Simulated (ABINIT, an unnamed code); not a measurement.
# How the form of the self-energy moves the gap of CsNbN2 (Fd-3m), part 2 of 2

How much does the gap of CsNbN2 (Fd-3m) depend on the approximation to the self-energy?

ABINIT 10.8.3; PBEsol and many-body steps on it, plane waves. Known limits of the many-body steps: not at the basis limit; no spin-orbit coupling; coarse k mesh.

So far. Step 4 (G0W0, Godby-Needs plasmon pole): The gap on the mesh goes from 1.59 eV to 2.42 eV, a correction of +0.83 eV. Step 5 (G0W0, von der Linden-Horsch plasmon pole): Against G0W0 in ABINIT (2×2×2 mesh, 225 bands, screening to 141.5 eV, Godby-Needs plasmon pole), the gap moves by +0.065 eV.

**6. G0W0, Hybertsen-Louie plasmon pole**

Level of this step: G0W0 on PBEsol, plane waves, norm-conserving pseudopotentials (ABINIT).

run.abi reads:

```
acell 3*1.0 Angstrom
rprim 
  -0.000000000000 4.481159291200 4.481159291200
  4.481159291200 -0.000000000000 4.481159291200
  4.481159291200 4.481159291200 -0.000000000000
ntypat 3
znucl 55 41 7
natom 8
typat 1 1 2 2 3 3 3 3
xred 
  0.250000000000 0.250000000000 0.250000000000
  0.000000000000 0.000000000000 -0.000000000000
  0.750000000000 0.750000000000 0.750000000000
  0.500000000000 0.500000000000 0.500000000000
  0.625000000000 0.625000000000 0.625000000000
  0.125000000000 0.625000000000 0.625000000000
  0.625000000000 0.125000000000 0.625000000000
  0.625000000000 0.625000000000 0.125000000000
pp_dirpath "pseudos"
pseudos "Cs.upf, Nb.upf, N.upf"
ecut 37
ngkpt 2 2 2
nshiftk 1
shiftk 0 0 0
kptopt 1
chksymbreak 0
istwfk *1
occopt 1
irdwfk 1
optdriver 4
nband 225
gwcalctyp 0
ecutsigx 37
symsigma 1
nkptgw 2
kptgw 
  0.5000000000 0.0000000000 0.0000000000
  0.0000000000 0.0000000000 0.0000000000
bdgw 
  30 34
  30 34
ecuteps 5.2
irdscr 1
ppmodel 2
indata_prefix "in"
outdata_prefix "out"
tmpdata_prefix "tmp"
```

Started as:

```console
> OMP_NUM_THREADS=1 mpirun -n 4 abinit run.abi > log
```

Numbers of over 12 decimals in the logs are rounded to 6 here.

Output:

```text
.Version 10.8.3 of ABINIT. v10.8.2 released Aug 2026.

 Symmetries : space group Fd -3 m (#227); Bravais cF (face-center cubic)
[... echo of the input left out ...]
== DATASET  1 ==================================================================
-   mpi_nproc: 4, omp_nthreads: 1 (-1 if OMP is not activated)

--- !DatasetInfo
iteration_state: {dtset: 1, }
dimensions: {natom: 8, nkpt: 3, mband: 225, nsppol: 1, nspinor: 1, nspden: 1, mpw: 13107, }
cutoff_energies: {ecut:  37.0, pawecutdg:  -1.0, }
[...]
Band     E0 <VxcDFT>   SigX SigC(E0)      Z dSigC/dE  Sig(E)    E-E0       E
[...]
33   6.570 -15.604 -10.197  -3.954   0.837  -0.195 -14.388   1.216   7.786
       34   6.570 -15.604 -10.197  -3.954   0.837  -0.195 -14.388   1.216   7.786

== END DATASET(S) ==============================================================
================================================================================

 -outvars: echo values of variables after computation  --------
           etotal      0.0000000000E+00
            nband         225
             nkpt           3
          spgroup         227
 [... the other variables as echoed above ...]

 Calculation completed.
```

Numbers from this step:

- G0W0 gap on the points computed: 2.655 eV
- starting gap on the mesh: 1.589 eV
- k of the valence top: 0.5, 0, 0
- k of the conduction bottom: 0, 0, 0
- least direct G0W0 gap on the computed points: 2.674 eV

Against G0W0 in ABINIT (2×2×2 mesh, 225 bands, screening to 141.5 eV, Godby-Needs plasmon pole), the gap moves by +0.240 eV.

**7. One-shot Hartree-Fock**

This step: one-shot Hartree-Fock on PBEsol, plane waves, norm-conserving pseudopotentials.

Changes to run.abi since step 6:

```diff
@@ -30,4 +30,4 @@
 optdriver 4
-nband 225
-gwcalctyp 0
+nband 36
+gwcalctyp 5
 ecutsigx 37
@@ -41,5 +41,4 @@
   30 34
-ecuteps 5.2
-irdscr 1
-ppmodel 2
+ixc_sigma 40
+fftgw 31
 indata_prefix "in"
```

Output:

```text
.Version 10.8.3 of ABINIT. v10.8.2 released Aug 2026.

 Symmetries : space group Fd -3 m (#227); Bravais cF (face-center cubic)
[... echo of the input left out ...]
== DATASET  1 ==================================================================
-   mpi_nproc: 4, omp_nthreads: 1 (-1 if OMP is not activated)

--- !DatasetInfo
iteration_state: {dtset: 1, }
dimensions: {natom: 8, nkpt: 3, mband: 36, nsppol: 1, nspinor: 1, nspden: 1, mpw: 13107, }
cutoff_energies: {ecut:  37.0, pawecutdg:  -1.0, }
[...]
Band     E0 <VxcDFT>   SigX SigC(E0)      Z dSigC/dE  Sig(E)    E-E0       E
[...]
33   6.570 -15.604 -10.197   0.000   1.000   0.000 -10.197   5.407  11.977
       34   6.570 -15.604 -10.197   0.000   1.000   0.000 -10.197   5.407  11.977

== END DATASET(S) ==============================================================
================================================================================

 -outvars: echo values of variables after computation  --------
           etotal      0.0000000000E+00
            nband          36
             nkpt           3
          spgroup         227
 [... the other variables as echoed above ...]

 Calculation completed.
```

This step gave:

- quasiparticle gap on the points computed: 9.61 eV
- starting gap on the mesh: 1.589 eV
- k of the valence top: 0.5, 0, 0
- k of the conduction bottom: 0, 0, 0
- least direct quasiparticle gap on the computed points: 9.622 eV

Against G0W0 in ABINIT (2×2×2 mesh, 225 bands, screening to 141.5 eV, Godby-Needs plasmon pole), the gap moves by +7.195 eV.

**8. Side by side**

| run | mesh | bands | screening cutoff (eV) | DFT gap (eV) | gap on the mesh (eV) | direct (eV) | ε∞ used |
| --- | --- | --- | --- | --- | --- | --- | --- |
| G0W0, Godby-Needs plasmon pole | 2×2×2 | 225 | 141.5 | 1.589 | 2.415 | 2.432 | 13.51 |
| G0W0, von der Linden-Horsch plasmon pole | 2×2×2 | 225 | 141.5 | 1.589 | 2.480 | 2.499 | 13.51 |
| G0W0, Hybertsen-Louie plasmon pole | 2×2×2 | 225 | 141.5 | 1.589 | 2.655 | 2.674 | 13.51 |
| one-shot Hartree-Fock | 2×2×2 | - | - | 1.589 | 9.610 | 9.622 | - |

**9. Outcome**

```
G0W0, Godby-Needs plasmon pole           : 2.415 eV
G0W0, von der Linden-Horsch plasmon pole : 2.480 eV
G0W0, Hybertsen-Louie plasmon pole       : 2.655 eV
one-shot Hartree-Fock                    : 9.610 eV
known limits                             : not at the basis limit; no spin-orbit coupling; coarse k mesh
```

In words: G0W0, von der Linden-Horsch plasmon pole: +0.065 eV against G0W0, Godby-Needs plasmon pole. G0W0, Hybertsen-Louie plasmon pole: +0.240 eV against G0W0, Godby-Needs plasmon pole. One-shot Hartree-Fock: +7.195 eV against G0W0, Godby-Needs plasmon pole. Bare exchange alone opens the gap to 9.61 eV; against G0W0, correlation takes back 7.19 eV. Bands and cutoff are finite, so the gap is not at the basis limit. The miss can reach some tenths of an eV and take either sign; the mesh is an error of its own. In the G0W0 runs levels were corrected at 2 k points alone, so a gap called «on the mesh» is the least over those, and an edge elsewhere would be missed. The 2×2×2 mesh is coarse for this cell, which bears on the long-range parts of exchange and screening. The many-body steps are scalar-relativistic: spin-orbit coupling is not in them.

[Paths, hosts, dates, memory and timing lines, banners, echoed tables and standing remarks are left out of the program output.]

[Logs are printed without paths, hosts, clocks, repeated set-up lines and the standing remarks that a program may print on its own settings, such as how far it seeks lower states.]

[Runs of the session that timed out or met a known fault of the program may be left out.]

[Hosts, paths, dates, database ids (printed as entryN), source tags and the programs' standing remarks are cut or masked in the printed files.]

[G0W0 gaps are taken among the corrected bands and points alone; a level outside them can change the order at an edge.]

[Where the unnamed code stands beside ABINIT at settings called matched, ABINIT's density can come from a denser mesh and the files from another edition; pairs whose starting gaps differed by over 0.03 eV were left out, so agreement reads better than it is.]
